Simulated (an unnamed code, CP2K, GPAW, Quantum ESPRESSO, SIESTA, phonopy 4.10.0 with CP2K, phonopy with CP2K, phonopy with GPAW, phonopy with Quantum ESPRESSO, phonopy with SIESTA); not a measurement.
# HfO2 (Fm-3m): zone-centre modes from displaced atoms, part 3 of 3

Wanted: relaxed cell and Γ modes of HfO2 (Fm-3m), from more than one program.

Quantum ESPRESSO 7.5; DFT LDA, scalar-relativistic, plane waves, PseudoDojo norm-conserving pseudopotentials (first level; the others are named where they enter).

So far, highest optical zone-centre mode (no LO-TO term) (cm⁻¹): step 5 (force constants by phonopy, Quantum ESPRESSO LDA (own cell)) 611; step 7 (from forces to phonons, GPAW LDA szp(dzp)) 671; step 10 (force constants by phonopy, SIESTA LDA SZP) 630.

## Step 13: Force constants by phonopy, CP2K GFN1-xTB

Level of this step: GFN1-xTB tight binding, periodic (phonopy 4.10.0 with CP2K).

phonons.py reads:

```python
import numpy as np
import phonopy

ph = phonopy.load('phonopy_disp.yaml', produce_fc=False, is_nac=False)
f = np.load('forces.npy')
ph.forces = f - f.mean(axis=1, keepdims=True)
ph.produce_force_constants()
ph.symmetrize_force_constants()
ph.run_qpoints([[0, 0, 0]])
print('THz', np.round(ph.qpoints.frequencies[0], 3))
ph.set_irreps([0, 0, 0], degeneracy_tolerance=0.05)
ph.show_irreps()
```

Command:

```sh
> python phonons.py
```

The log of the run:

```text
THz [ 0.     0.     0.     4.605  4.605  4.605 16.417 16.417 16.417]

-------------------------------
  Irreducible representations
-------------------------------
q-point: [0. 0. 0.]
Point group: m-3m
Point group at q-point: m-3m

Original rotation matrices:

     1         2         3         4         5         6
 --------  --------  --------  --------  --------  --------
  1  0  0  -1  0  0   1  1  1  -1 -1 -1   0  1  0   0 -1  0
  0  1  0   0 -1  0   0  0 -1   0  0  1   1  0  0  -1  0  0
  0  0  1   0  0 -1  -1  0  0   1  0  0  -1 -1 -1   1  1  1

     7         8         9        10        11        12
 --------  --------  --------  --------  --------  --------
[...]
13        14        15        16        17        18
 --------  --------  --------  --------  --------  --------
[...]
37        38        39        40        41        42
[...]
43        44        45        46        47        48
[...]
Transformation matrix:

 0.000  0.500  0.500
 0.500  0.000  0.500
 0.500  0.500  0.000

[...]
C4        S4       C4^2       sgh       C2        sgd
[...]
C4^2       sgh       C2        sgd       C3        S6
[...]
C2        sgd       C3        S6        C4        S4
[...]
C3        S6        C2        sgd       C3        S6
[...]
C4        S4        C3        S6        C4        S4
[...]
C3        S6        C2        sgd       C3        S6
 --------  --------  --------  --------  --------  --------
[...]
C2        sgd       C3        S6        C4        S4
 --------  --------  --------  --------  --------  --------
[...]
0  0 -1   0  0  1   0  0 -1   0  0  1   0  0 -1   0  0  1
  0 -1  0   0  1  0  -1  0  0   1  0  0   0  1  0   0 -1  0

Character table:

  1 (  -0.000): T1u
    ( 3,   0.0) ( 3, 180.0) ( 1,   0.0) ( 1, 180.0) ( 1, 180.0) ( 1,   0.0)
    ( 1,   0.0) ( 1, 180.0) ( 1, 180.0) ( 1,   0.0) ( 1, 180.0) ( 1,   0.0)
    ( 1, 180.0) ( 1,   0.0) ( 1, 180.0) ( 1,   0.0) ( 0,   0.0) ( 0,   0.0)
[...]
4 (   4.605): T1u
[...]
7 (  16.417): T2g
[...]
( 0,   0.0) ( 0,   0.0) ( 1,   0.0) ( 1,   0.0) ( 0,   0.0) ( 0,   0.0)
    ( 1,   0.0) ( 1,   0.0) ( 0,   0.0) ( 0,   0.0) ( 1, 180.0) ( 1, 180.0)
```

Numbers from this step:

```yaml
highest_optical_zone_centre_mode_no_lo_to_term: 547.6 cm⁻¹
lowest_optical_zone_centre_mode: 153.6 cm⁻¹
```

No LO-TO term; unit eigenvectors of the mass-weighted matrix. Modes at Γ, with each element's share of the kinetic energy:

| mode | frequency (cm⁻¹) | symmetry | Hf % | O % |
| --- | --- | --- | --- | --- |
| 1 | 0.0 | T1u | 85 | 15 |
| 2 | 0.0 | T1u | 85 | 15 |
| 3 | 0.0 | T1u | 85 | 15 |
| 4 | 153.6 | T1u | 15 | 85 |
| 5 | 153.6 | T1u | 15 | 85 |
| 6 | 153.6 | T1u | 15 | 85 |
| 7 | 547.6 | T2g | 0 | 100 |
| 8 | 547.6 | T2g | 0 | 100 |
| 9 | 547.6 | T2g | 0 | 100 |

Displacements in mode 5 (153.6 cm⁻¹), the largest set to 1:
```
Hf1  0.00 -0.18  0.00
O2   0.00  1.00  0.00
O3   0.00  1.00  0.00
```

Displacements in mode 7 (547.6 cm⁻¹), the largest set to 1:
```
Hf1  0.00  0.00  0.00
O2  -0.28 -1.00  0.07
O3   0.28  1.00 -0.07
```

The highest optical mode goes from 611 cm⁻¹ in the first level to 548 cm⁻¹ in the same cell, which was relaxed with LDA and not with GFN1-xTB.

## Step 14: Side by side: Quantum ESPRESSO LDA PseudoDojo 72 (own cell) and CP2K GFN1-xTB

Numbers from this step:

| Property | Result |
| --- | --- |
| root-mean-square difference | 87.26 cm⁻¹ |
| largest difference | 105.7 cm⁻¹ |

Optical modes, paired by symmetry label. Frequencies side by side, by row:

| q (reciprocal lattice) | mode | Quantum ESPRESSO LDA PseudoDojo 72 (own cell) (cm⁻¹) | CP2K GFN1-xTB (cm⁻¹) |
| --- | --- | --- | --- |
| 0 0 0 | 4 | 259.3 | 153.6 |
| 0 0 0 | 5 | 259.3 | 153.6 |
| 0 0 0 | 6 | 259.3 | 153.6 |
| 0 0 0 | 7 | 611.4 | 547.6 |
| 0 0 0 | 8 | 611.4 | 547.6 |
| 0 0 0 | 9 | 611.4 | 547.6 |

The largest difference on the solved modes is 105.7 cm⁻¹, 17 % of the first level's highest frequency, on a mode that goes from 259 to 154 cm⁻¹.

## Step 15: The ladder

Results are set side by side.

Optical modes at the zone centre, no LO-TO term. Levels:

| level | volume (Å³/atom) | highest (cm⁻¹) | median (cm⁻¹) | lowest optical (cm⁻¹) | imaginary modes |
| --- | --- | --- | --- | --- | --- |
| Quantum ESPRESSO LDA PseudoDojo 72 (own cell) | 10.18 | 611.4 | 435.3 | 259.3 | 0 |
| GPAW LDA szp(dzp) | 10.18 | 671.5 | 493.7 | 316 | 0 |
| SIESTA LDA SZP | 10.18 | 629.6 | 446.4 | 263.2 | 0 |
| CP2K GFN1-xTB | 10.18 | 547.6 | 350.6 | 153.6 | 0 |

The highest mode spans 547.6 to 671.5 cm⁻¹ over the rows.

## Step 16: What came out

* space group after relaxation: Fm-3m
* highest and lowest optical mode, Quantum ESPRESSO LDA PseudoDojo 72 (own cell): 611 and 259 cm⁻¹
* highest and lowest optical mode, GPAW LDA szp(dzp): 672 and 316 cm⁻¹
* highest and lowest optical mode, SIESTA LDA SZP: 630 and 263 cm⁻¹
* highest and lowest optical mode, CP2K GFN1-xTB: 548 and 154 cm⁻¹
* highest optical zone-centre mode (no LO-TO term) (first level): 611.4 cm⁻¹

**Reading.** With Quantum ESPRESSO LDA the optical modes of HfO2 at the zone centre run from 259 to 611 cm⁻¹, so it is stable at Γ. Without the LO-TO term the highest polar mode is the transverse one. In the first level's cell, SIESTA LDA SZP misses Quantum ESPRESSO LDA PseudoDojo 72 by 2.2 %, and CP2K GFN1-xTB, the farthest of those kept, misses it by 14 % of its highest frequency (root mean square). Of the further levels GPAW LDA szp(dzp) and SIESTA LDA SZP stand closest, 7.8 % apart by the same measure. The forces of GPAW LDA szp(dzp) don't sum to zero, a ripple of the grid, which takes part in the differences above. Run on this crystal but set aside and not shown: SIESTA LDA SZP (a grid too coarse for forces; it missed the first level by 270 % in the root mean square). No row of the table has an imaginary mode at the zone centre; other wavevectors were not solved. No LO-TO term was added to the displaced-cell results, so polar modes near Γ lack their splitting. Fitted and semiempirical models are trusted only near the systems that they were fitted to. These are harmonic frequencies at zero temperature: anharmonic shifts and linewidths and thermal expansion are left out. Spin-orbit coupling is left out, which can matter for the heavy elements here. The unnamed code's run uses PAW files made for PBE under another functional.

Wall times in the study that this comes from, which may hold more runs than are used here (HfO2, 3 atoms), on shared hosts:

| program | run | level | k-mesh | cutoff | basis | supercell | hardware | wall time |
| --- | --- | --- | --- | --- | --- | --- | --- | --- |
| unnamed code | SCF | LDA | 6×6×6 | 420 eV | – | – | 4 threads of Arm Neoverse V2 | 0.48 s |

[Host names and launcher messages were left out of these logs when they were recorded.]

[Logs are printed without paths, hosts, clocks, repeated set-up lines and the standing remarks that a program may print on its own settings, such as how far it seeks lower states.]

[Hosts, paths, dates, database ids (printed as entryN), source tags and the programs' standing remarks are cut or masked in the printed files.]
